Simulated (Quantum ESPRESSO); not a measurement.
Entries from a set of simulations; values are calculated unless marked as measured. Some values are withheld and marked by numbers in brackets.

SiC (Moissanite): modes at Γ and the response to a field. It takes space group P6_3mc (No. 186, hexagonal). The conventional cell has a = 3.054 Å, b = 3.054 Å, c = 5.012 Å, α = 90.00°, β = 90.00°, γ = 120.00°. Nearest to Si lie 4 C at 1.87 to 1.88 Å. Nearest to C lie 4 Si at 1.87 to 1.88 Å. Farther neighbours are not listed. The calculation used DFT LDA, scalar-relativistic, plane waves, PseudoDojo norm-conserving pseudopotentials in Quantum ESPRESSO 7.5, with cutoff 90 Ry, 9×9×6 k-mesh, fixed occupations, response threshold 1.00e-18, field response on, q point (0, 0, 0) in one of its runs. The space group after relaxation is P6_3mc, the volume per atom is 10.1 Å³ and the gap on the k-mesh is 2.14 eV. The highest optical zone-centre mode (no LO-TO term) is 843.2 cm⁻¹ and the lowest optical zone-centre mode is 259.0 cm⁻¹. The highest mode moved by the LO-TO term is [1] and the mean high-frequency dielectric constant is 6.99. The largest Born charge in size (third of the trace) is 2.76 e and the mean static dielectric constant is 10.5. The imaginary optical modes at the zone centre (no q mesh in this session) are none. These are harmonic frequencies at zero temperature: anharmonic shifts and linewidths and thermal expansion are left out.

**Question.** What are the withheld values?

[1] highest mode moved by the LO-TO term (SiC (Moissanite)): 972.4 cm⁻¹. Along the directions run, the highest mode that the macroscopic field moves lies at 972 cm⁻¹.

Wall times in the study that this comes from, which may hold more runs than are used here (LDA, SiC, 4 atoms), on shared hosts:

| program | run | k-mesh | cutoff | hardware | runs | wall time |
| --- | --- | --- | --- | --- | --- | --- |
| Quantum ESPRESSO's pw.x | SCF | 6×6×4 | 90 Ry | 8 MPI ranks of Arm Neoverse V1 | 1 | 3.9 s |
| Quantum ESPRESSO's pw.x | cell relaxation | 9×9×6 | 108 Ry | 8 MPI ranks of Arm Neoverse V1 | 7 | 31 to 37 s each |
| Quantum ESPRESSO's pw.x | SCF | 9×9×6 | 90 Ry | 8 MPI ranks of Arm Neoverse V1 | 7 | 6.8 to 8.7 s each |
| Quantum ESPRESSO's ph.x | phonons by linear response | 9×9×6 | 90 Ry | 8 MPI ranks of Arm Neoverse V1 | 7 | 2.3 min each |
| Quantum ESPRESSO's dynmat.x | zone-centre modes, IR and Raman | 9×9×6 | 90 Ry | 1 thread of Arm Neoverse V1 | 8 | 0.45 to 0.46 s each |
| Quantum ESPRESSO's dynmat.x | zone-centre modes, IR and Raman (altered settings) | 9×9×6 | 90 Ry | 1 thread of Arm Neoverse V1 | 1 | 0.45 s |

Each time is that of one step. Some steps read the files of earlier runs, which need not all be listed here.

[Hosts, paths, dates, database ids (printed as entryN), source tags and the programs' standing remarks are cut or masked in the printed files.]
